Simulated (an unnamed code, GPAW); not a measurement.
# MoS2 sheet: optical absorption, part 2 of 2

Wanted: the polarisability per area and the absorbance of a MoS2 sheet. The cell is first relaxed with the unnamed code.

GPAW 26.7.0; DFT, PBE, plane-wave PAW (GPAW data sets), scalar-relativistic, RPA, optical limit.

So far: The structure; Relaxation.

### Step 3. Ground state

First the ground state: is it a metal or has it a gap?

This step: DFT, PBE, plane-wave PAW (GPAW data sets), scalar-relativistic, ground state (GPAW 26.7.0).

The cell differs from the one that the last finished run ended in (c 29.915 → 19.057 Å).

Contents of gs.py:

```python
from ase import Atoms
from ase.dft.bandgap import bandgap
from gpaw import GPAW, PW, FermiDirac

atoms = Atoms(['Mo', 'S', 'S'],
              cell=[[3.19760710, 0.00000000, 0.00000000],
                    [1.59880355, 2.76920898, 0.00000000],
                    [0.00000000, 0.00000000, 19.05749833]],
              scaled_positions=[[0.33333333, 0.33333333, 0.50000000],
                                [1.00000000, 1.00000000, 0.41706366],
                                [0.66666667, 0.66666667, 0.58293634]],
              pbc=[True, True, False])
atoms.calc = GPAW(mode=PW(450), xc='PBE', kpts={'size': (8, 8, 1), 'gamma': True},
                  occupations=FermiDirac(0.05), maxiter=150, txt='gs.txt')
print('energy (eV)', atoms.get_potential_energy())
print('Fermi level (eV)', atoms.calc.get_fermi_level())
print('valence electrons', atoms.calc.get_number_of_electrons())
print('gap (eV)', bandgap(atoms.calc, output=None)[0])
print('direct gap (eV)', bandgap(atoms.calc, direct=True, output=None)[0])
atoms.calc.write('gs.gpw')
```

The run is started by

```
OMP_NUM_THREADS=1 python gs.py
```

Numbers of over 12 decimals in the logs are rounded to 6 here.

What it wrote:

```text
__  _  _
 | _ |_)|_||  |
 |__||  | ||/\| - 26.7.0

Versions:
  Python: 3.12.14
  ASE:    3.29.0
  Numpy:  2.5.5
  Scipy:  1.18.1
  Libxc:  7.0.0

Input parameters:
  mode=PW(ecut=450.000000),
  kpts=MonkhorstPack(size=(8, 8, 1), gamma=True),
  maxiter=150,
  occupations=Occupations(name='fermi-dirac', width=0.05, fixmagmom=False),
  xc=XC(name='PBE')

Diagonalizing LCAO Hamiltonian
Converting LCAO to pw mode

            S

       Mo
                 S

Atoms  # Å, Bohr magnetons
|   | symbol |        x |        y |         z |    initial magnetic moments |
| 0 |     Mo | 1.598804 | 0.923070 |  9.528749 | ( 0.0000,  0.0000,  0.0000) |
| 1 |      S | 4.796411 | 2.769209 |  7.948190 | ( 0.0000,  0.0000,  0.0000) |
| 2 |      S | 3.197607 | 1.846139 | 11.109308 | ( 0.0000,  0.0000,  0.0000) |

Unit cell  # Å
| periodic |        x |        y |         z |   lengths |    angles |
|      yes | 3.197607 | 0.000000 |  0.000000 |  3.197607 | 90.000000 |
|      yes | 1.598804 | 2.769209 |  0.000000 |  3.197607 | 90.000000 |
|       no | 0.000000 | 0.000000 | 19.057498 | 19.057498 | 60.000000 |

Number of symmetries: 6
Symmetry operations  # r_c * U_cc + t_c -> r_c
|   | kind |            matrix            |
| 0 |  E   |  1, 0, 0,  0, 1, 0,  0, 0, 1 |
| 1 |  σ   |  1,-1, 0,  0,-1, 0,  0, 0, 1 |
| 2 |  σ   |  0, 1, 0,  1, 0, 0,  0, 0, 1 |
| 3 |  C3  |  0,-1, 0,  1,-1, 0,  0, 0, 1 |
| 4 |  C3  | -1, 1, 0, -1, 0, 0,  0, 0, 1 |
| 5 |  σ   | -1, 0, 0, -1, 1, 0,  0, 0, 1 |

BZ-sampling:
  Number of BZ points: 64
  Number of IBZ points: 10

  Monkhorst-Pack size: [8, 8, 1]
  Monkhorst-Pack shift: [0.0625, 0.0625, 0.0]

K-points  # in reciprocal-cell coordinates
|   |                                coordinates |     weight |
| 0 | (  0.00000000,   0.00000000,   0.00000000) | 0.01562500 |
| 1 | (  0.12500000,   0.12500000,   0.00000000) | 0.09375000 |
| 2 | (  0.25000000,   0.12500000,   0.00000000) | 0.09375000 |
| 3 | (  0.25000000,   0.25000000,   0.00000000) | 0.09375000 |
| 4 | (  0.37500000,  -0.25000000,   0.00000000) | 0.09375000 |
| 5 | (  0.37500000,   0.25000000,   0.00000000) | 0.18750000 |
| 6 | (  0.37500000,   0.37500000,   0.00000000) | 0.09375000 |
| 7 | (  0.50000000,   0.25000000,   0.00000000) | 0.09375000 |
| 8 | (  0.50000000,   0.37500000,   0.00000000) | 0.18750000 |
| 9 | (  0.50000000,   0.50000000,   0.00000000) | 0.04687500 |

Plane wave coefficients: 3709
Cutoff: 450.000000 eV

Spin-components: 1 (collinear spins)
Bands:           20
Projectors:      16
Spin-degeneracy: 2
Datatype:        complex128

Parallelization:
  kpt:    1
  domain: 1
  band:   1

Density:
  Valence electrons: 26.0
  Components: 1
  Grid points: [16 16 96]
  Charge: 0.0  # |e|

Potential:
  Grid points: [16 16 96]

species:
  Mo:
    name:    Molybdenum
    id:
    Z:       42.0
    valence: 14
    core:    28
    charge:  0.0  # [|e|]
    compensation charges:
      type: gauss
      rc: 0.38  # [Å]
      lmax: 2
    cutoffs:
      filter: 2.16  # [Å]
      core: 1.42  # [Å]
    projectors
    | kind |    occ | energy [eV] | rcut [Å] |
    |   4s |  2.000 |     -64.307 |    1.238 |
    |   5s |  1.000 |      -4.084 |    1.238 |
    |   4p |  6.000 |     -38.491 |    1.296 |
    |   5p |  0.000 |      -1.044 |    1.296 |
    |   4d |  5.000 |      -3.754 |    1.296 |
    |    d |        |      23.458 |    1.296 |

    Using partial waves for Mo as LCAO basis

  S:
    name:    Sulfur
    id:
    Z:       16.0
    valence: 6
    core:    10
    charge:  0.0  # [|e|]
    compensation charges:
      type: gauss
      rc: 0.24  # [Å]
      lmax: 2
    cutoffs:
      filter: 1.77  # [Å]
      core: 1.66  # [Å]
    projectors
    | kind |    occ | energy [eV] | rcut [Å] |
    |   3s |  2.000 |     -17.254 |    0.974 |
    |   3p |  4.000 |      -7.008 |    0.979 |
    |    s |        |       9.957 |    0.974 |
    |    p |        |      20.203 |    0.979 |
    |    d |        |       0.000 |    0.900 |

    Using partial waves for S as LCAO basis

Reference energy: -131849.312427  # eV

eigensolver:
  PPCG
  Converge bands: occupied
  niter=2

density mixing:
  MSR1-Mixer
  Pratt-step length: 0.05
  Maximum mixing coefficient: 0.75
  Old densities: 10
  SVD Regularization: 0.005
  Good broyden scale: 1.0
  Trust region scale: 1.0
  Backstep threshold: 4.0
  History deletion threshold: 6.0
  Fourier metric: weight=20.0, sigma=0.015

occupation numbers:
  Fermi-Dirac:
    width: 0.0500  # eV

poisson solver:
  ecut: 3600.000000  # eV

xc functional:
  name: PBE with 2 nearest neighbor stencil

convergence criteria:
- Maximum [total energy] change in last 3 cyles: 0.0005 eV / valence electron
- Maximum integral of absolute [dens]ity change: 0.0001 electrons / valence electron
- Maximum integral of absolute [eigenst]ate change: 4e-08 eV^2 / valence electron
maximum number of iterations: 150

SCF iterations
|iter     |      energy | eigst |  dens |
|iter:   1||  -23.076180 | +0.37 |       |
|iter:   2||  -22.408148 | -1.16 | -0.95 |
|iter:   3||  -21.277804 | -0.91 | -1.04 |
|iter:   4||  -21.260038 | -2.00 | -1.51 |
|iter:   5||  -21.260310 | -2.36 | -1.74 |
|iter:   6||  -21.253102c| -3.03 | -2.03 |
|iter:   7||  -21.253281c| -4.02 | -2.73 |
|iter:   8||  -21.253159c| -4.60 | -3.07 |
|iter:   9||  -21.253100c| -5.34 | -3.31 |
|iter:  10||  -21.253103c| -6.67 | -4.14c|
|iter:  11||  -21.253104c| -7.60c| -4.70c|

Converged in 11 steps
Energy contributions relative to reference atoms: (reference = -131849.312427)

Energy contributions:
  Kinetic:          -2.921322
  Coulomb:          -3.497273
  Zero:             -0.183139
  External:          0.000000
  Xc:              -14.643430
  Entropy:          -0.015878
  Spinorbit:         0.000000
  ----------------------------
  Free energy:     -21.261043
  Extrapolated:    -21.253104

dipole moment: (-16.579216, -9.572015, -0.000005)  # |e|*Ang

Fermi level: -0.825
Eigenvalues  # (at kpt = [0.000, 0.000, 0.000])
| band index |      eig [eV] | occ [0-2] |
|          0 |       -62.691 |     2.000 |
|        ... |               |           |
|          7 |        -4.650 |     2.000 |
|          8 |        -4.650 |     2.000 |
|          9 |        -3.745 |     2.000 |
|         10 |        -1.745 |     2.000 |
|         11 |        -1.745 |     2.000 |
|         12 |        -1.697 |     2.000 |
|         13 |        -1.064 |     1.983 |
|         14 |        -1.064 |     1.983 |
|         15 |         2.339 |     0.000 |
|         16 |         2.339 |     0.000 |
|         17 |         3.727 |     0.000 |
|         18 |         3.893 |     0.000 |
|         19 |         4.706 |     0.000 |

No gap
No difference between direct/indirect transitions
vacuum-level: 4.290  # V

--- standard output ---
energy (eV) -21.253104
Fermi level (eV) -0.824913
valence electrons 26.0
gap (eV) 0.0
direct gap (eV) 0.0
```

This step gave:

* energy: -21.25 eV
* Fermi energy: -0.8249 eV
* electrons: 26

There are states at the Fermi level within the smearing, so the occupations stay smeared and the carriers get a Drude term.

### Step 4. Bands for the response

At the fixed density, many empty bands are solved on the mesh of the response, since the spectrum sums over them.

This step: DFT, PBE, plane-wave PAW (GPAW data sets), scalar-relativistic, bands at fixed density (GPAW 26.7.0).

Contents of nscf.py:

```python
from ase.dft.bandgap import bandgap
from gpaw import GPAW, FermiDirac

calc = GPAW('gs.gpw').fixed_density(kpts={'size': (24, 24, 1), 'gamma': True}, nbands=51, convergence={'bands': 45},
                                    occupations=FermiDirac(0.05), txt='nscf.txt')
print('gap (eV)', bandgap(calc, output=None)[0])
print('direct gap (eV)', bandgap(calc, direct=True, output=None)[0])
print('top band over the Fermi level (eV)', min(calc.get_eigenvalues(kpt=k)[44] for k in range(len(calc.get_ibz_k_points()))) - calc.get_fermi_level())
calc.write('full.gpw', mode='all')
```

The run is started by

```
OMP_NUM_THREADS=1 python nscf.py
```

What it wrote:

```text
Diagonalizing LCAO Hamiltonian
Converting LCAO to pw mode
convergence criteria:
- Maximum integral of absolute [eigenst]ate change: 4e-08 eV^2 / valence electron
maximum number of iterations: 150

SCF iterations
|iter     |      energy | eigst |  dens |
|iter:   1||             | +3.38 |       |
|iter:   2||             | +2.05 |       |
|iter:   3||             | +1.16 |       |
|iter:   4||             | +0.19 |       |
|iter:   5||             | -0.69 |       |
|iter:   6||             | -1.57 |       |
|iter:   7||             | -2.36 |       |
|iter:   8||             | -3.15 |       |
|iter:   9||             | -3.86 |       |
|iter:  10||             | -4.57 |       |
|iter:  11||             | -5.19 |       |
|iter:  12||             | -5.82 |       |
|iter:  13||             | -6.39 |       |
|iter:  14||             | -6.97 |       |
|iter:  15||             | -7.49c|       |
SCF steps: 15
  __  _  _
 | _ |_)|_||  |
 |__||  | ||/\| - 26.7.0

Versions:
  Python: 3.12.14
  ASE:    3.29.0
  Numpy:  2.5.5
  Scipy:  1.18.1
  Libxc:  7.0.0

Input parameters:
  mode=PW(ecut=450.000000),
  convergence={'bands': 45},
  gpts=array([16, 16, 96]),
  kpts=MonkhorstPack(size=(24, 24, 1), gamma=True),
  maxiter=150,
  nbands=51,
  occupations=Occupations(name='fermi-dirac', width=0.05, fixmagmom=False),
  parallel={},
  xc=XC(name='PBE')

--- standard output ---
gap (eV) 0.0
direct gap (eV) 0.0
top band over the Fermi level (eV) 17.245150
```

### Step 5. Dielectric function, RPA

Transitions between filled and empty bands, summed over the zone, give the optical response, so mesh, band count and broadening shape it.

The induced potential is part of this response.

This step: DFT, PBE, plane-wave PAW (GPAW data sets), scalar-relativistic, RPA, optical limit (GPAW 26.7.0).

Contents of df.py:

```python
from gpaw.response.df import DielectricFunction

df = DielectricFunction('full.gpw', frequencies={'type': 'nonlinear', 'domega0': 0.03, 'omega2': 8},
                        ecut=30,
                        eta=0.1,
                        nbands=45,
                        truncation='2D',
                        rate=0.2,
                        txt='df.txt')
for direction in ['x', 'z']:
    df.get_polarizability(xc='RPA', direction=direction, filename=f'df_{direction}.csv')
```

The run is started by

```
OMP_NUM_THREADS=1 python df.py
```

What it wrote:

```text
Using integrator: PointIntegrator
NonLinearFrequencyDescriptor(from 0.000 to 84.484 eV, 525 points)
Nonperiodic BCs:  [False False  True]
Using integrator: PointIntegrator
NonLinearFrequencyDescriptor(from 0.000 to 84.484 eV, 525 points)
Nonperiodic BCs:  [False False  True]
Using integrator: PointIntegrator

Calculating chi0 body with:
    Ground state adapter containing:
    Number of spins: 1
    Number of kpoints: 576
    Number of irreducible kpoints: 61
    Number of completely occupied states: 12
    Number of partially occupied states: 15

    Linear response parametrization:
    q_c: [0.0, 0.0, 0.0]
    Number of frequency points: 525
    Planewave cutoff: 30.0
    Number of bands: 45
    Number of planewaves: 83
    Broadening (eta): 0.1

Integrating chi0 body.

Symmetries of q_c:
    Direct symmetries (Uq -> q): 6
    Indirect symmetries (TUq -> q): 6
In total 12 allowed symmetries.

61 groups of equivalent kpoints. 89.409722% reduction.

Integral kind: spectral function

Calculating chi0 optical extensions with:
    Ground state adapter containing:
    Number of spins: 1
    Number of kpoints: 576
    Number of irreducible kpoints: 61
    Number of completely occupied states: 12
    Number of partially occupied states: 15

    Linear response parametrization:
    Number of frequency points: 525
    Planewave cutoff: 30.0
    Number of bands: 45
    Number of planewaves: 83
    Broadening (eta): 0.1
Integrating chi0 head and wings.

Symmetries of q_c:
    Direct symmetries (Uq -> q): 6
    Indirect symmetries (TUq -> q): 6
In total 12 allowed symmetries.

61 groups of equivalent kpoints. 89.409722% reduction.

Integral kind: spectral function wings

Calculating drude chi0 with:
    Number of frequency points:525
    Plasma frequency decay rate: 0.2 eV

    Ground state adapter containing:
    Number of spins: 1
    Number of kpoints: 576
    Number of irreducible kpoints: 61
    Number of completely occupied states: 12
    Number of partially occupied states: 15

Symmetries of q_c:
    Direct symmetries (Uq -> q): 6
    Indirect symmetries (TUq -> q): 6
In total 12 allowed symmetries.

61 groups of equivalent kpoints. 89.409722% reduction.

Integral kind: intraband
Plasma frequency:
[[1.88-0.j 0.  +0.j 0.  +0.j]
 [0.  +0.j 1.88-0.j 0.  +0.j]
 [0.  +0.j 0.  +0.j 0.02-0.j]]
```

Read-outs, printed or worked out from the files:

```
strongest absorbance peak : 4.479 eV
peak absorbance           : 16.69 %
```

Some rows of df_x.csv (energy; Re and Im without local fields; Re and Im with them):

```text
0.000000, 190.949565, -0.000000, 190.578112, -0.000000
0.460735, -6.658899, 30.568953, -6.971150, 30.456814
0.943989, 4.630581, 14.222349, 4.376002, 13.846054
1.451455, -4.051118, 8.846700, -4.111359, 9.004603
1.984998, 0.413489, 5.023036, 0.186549, 5.093769
2.546682, 0.801251, 3.646812, 0.537127, 3.642121
3.138794, 1.844934, 3.466540, 1.568884, 3.317514
3.763875, 2.314557, 3.724021, 2.032415, 3.642418
4.424758, 2.649609, 7.381710, 2.339258, 7.009315
5.124608, -0.006459, 4.789428, -0.085946, 4.435664
5.866977, -2.078780, 4.107297, -2.012670, 4.064070
6.655862, -1.028211, 1.794526, -1.170189, 1.794503
7.495775, -0.559226, 2.374640, -0.698165, 2.297232
8.391833, -0.376006, 1.305441, -0.549762, 1.244608
9.349861, -0.089097, 2.414378, -0.310191, 2.287703
10.376517, -0.148736, 2.061043, -0.481774, 1.640848
11.479449, -1.112198, 2.109298, -1.070842, 1.591024
12.667487, -1.208092, 1.574591, -0.864986, 1.076097
13.950874, -1.183959, 1.214787, -0.731942, 0.876746
15.341572, -1.272156, 0.586807, -0.891594, 0.745114
16.853625, -0.925951, 0.421289, -0.630356, 0.404985
```

The absorbance of the free sheet, E ∥ x has structure finer than the step of the table below, so its rows give means over 0.5 eV, whole bins alone (the curve runs from 0.619 to 17.2 eV). Peaks (eV: height): 1.21: 10.6, 4.47: 16.7, 5.56: 15.6, 7.50: 9.85, 9.35: 11.9, 11.18: 11.6.

The absorbance of the free sheet, E ∥ x by photon energy; means over each step:

```
photon energy (eV)  absorbance of the free sheet, E ∥ x (%)
               1.0                                     8.41
               1.5                                     7.73
               2.0                                     6.00
               2.5                                     5.80
               3.0                                     5.71
               3.5                                     6.82
               4.0                                     8.18
               4.5                                     14.9
               5.0                                     12.7
               5.5                                     14.2
               6.0                                     11.4
               6.5                                     7.62
               7.0                                     7.22
               7.5                                     8.96
               8.0                                     7.23
               8.5                                     6.14
               9.0                                     9.06
               9.5                                     10.5
              10.0                                     9.37
              10.5                                     10.2
              11.0                                     11.1
              11.5                                     10.1
              12.0                                     8.00
              12.5                                     7.79
              13.0                                     7.57
              13.5                                     6.94
              14.0                                     7.21
              14.5                                     7.35
              15.0                                     7.55
              15.5                                     6.37
              16.0                                     5.25
              16.5                                     4.39
```

The Im polarisability per area has structure finer than the step of the table below, so its rows give means over 0.5 eV, whole bins alone (the curve runs from 0.619 to 17.2 eV). Peaks (eV: height): E ∥ x 1.21: 15.4, 4.47: 7.11; E ∥ z 7.38: 0.108, 8.52: 0.112, 11.18: 0.120, 14.77: 0.223.

Im polarisability per area against photon energy; means over each step:

```
photon energy (eV)  E ∥ x (Å)  E ∥ z (Å)
               1.0       14.4    0.00371
               1.5       9.06    0.00163
               2.0       5.03    0.00196
               2.5       3.89    0.00532
               3.0       3.17    0.00581
               3.5       3.29     0.0100
               4.0       3.51     0.0115
               4.5       6.15     0.0138
               5.0       4.61     0.0143
               5.5       4.77     0.0182
               6.0       3.42     0.0322
               6.5       2.01     0.0310
               7.0       1.75     0.0467
               7.5       2.07     0.0934
               8.0       1.54     0.0632
               8.5       1.21     0.0998
               9.0       1.74     0.0751
               9.5       1.96     0.0689
              10.0       1.63     0.0589
              10.5       1.70     0.0658
              11.0       1.79     0.0964
              11.5       1.55      0.107
              12.0       1.14     0.0895
              12.5       1.06     0.0847
              13.0      0.993      0.110
              13.5      0.870      0.138
              14.0      0.874      0.166
              14.5      0.862      0.193
              15.0      0.858      0.200
              15.5      0.692      0.182
              16.0      0.545      0.169
              16.5      0.438      0.206
```

The Re polarisability per area by photon energy:

```
photon energy (eV)  E ∥ x (Å)  E ∥ z (Å)
                 1       3.71      0.375
                 2      0.170      0.381
                 3       1.31      0.386
                 4       2.30      0.395
                 5     -0.227      0.401
                 6      -2.23      0.419
                 7     -0.877      0.455
                 8     -0.724      0.425
                 9      0.115      0.401
                10     -0.472      0.426
                11     -0.689      0.483
                12     -0.954      0.452
                13     -0.846      0.521
                14     -0.725      0.520
                15     -0.743      0.495
                16     -0.822      0.544
                17     -0.601      0.620
```

### Step 6. Summary of results

```yaml
strongest_absorbance_peak: 4.48 eV
peak_absorbance: 16.7 %
```

At this level (PBE, RPA) the MoS2 sheet is metallic or nearly so and absorbs 5.9 % of green light at normal incidence. In the base run the highest peak of the absorbance, the carriers’ rise at the lowest energies apart, is 16.7 % of normally incident light, at 4.48 eV (E ∥ x, up to 17 eV). The carriers' damping of 0.2 eV is typed, not computed; it shapes the response at the lowest energies. The run has no spin polarisation; magnetic order or correlation, untested here, could change the spectrum. The sum runs over mesh points, so small or evenly spaced maxima can still be ripples of the mesh. The curves end at 17 eV, about where the summed bands run out. GPAW gives the polarisability directly, with the Coulomb interaction cut off across the sheet. In this version of GPAW the matrix elements of the optical limit are incomplete, which can lower ε − 1 by up to a tenth where first-row anions or d states rule, and shift it by more in d metals. GPAW's carrier term has the form −ωp²/(ω + i·rate)², which damps like twice the rate and fails at low energy, so the curves leave the lowest energies out.

[Machine, clock and banner lines and Python warnings are left out of the logs.]

[Logs are printed without paths, hosts, clocks, repeated set-up lines and the standing remarks that a program may print on its own settings, such as how far it seeks lower states.]

[Hosts, paths, dates, database ids (printed as entryN), source tags and the programs' standing remarks are cut or masked in the printed files.]
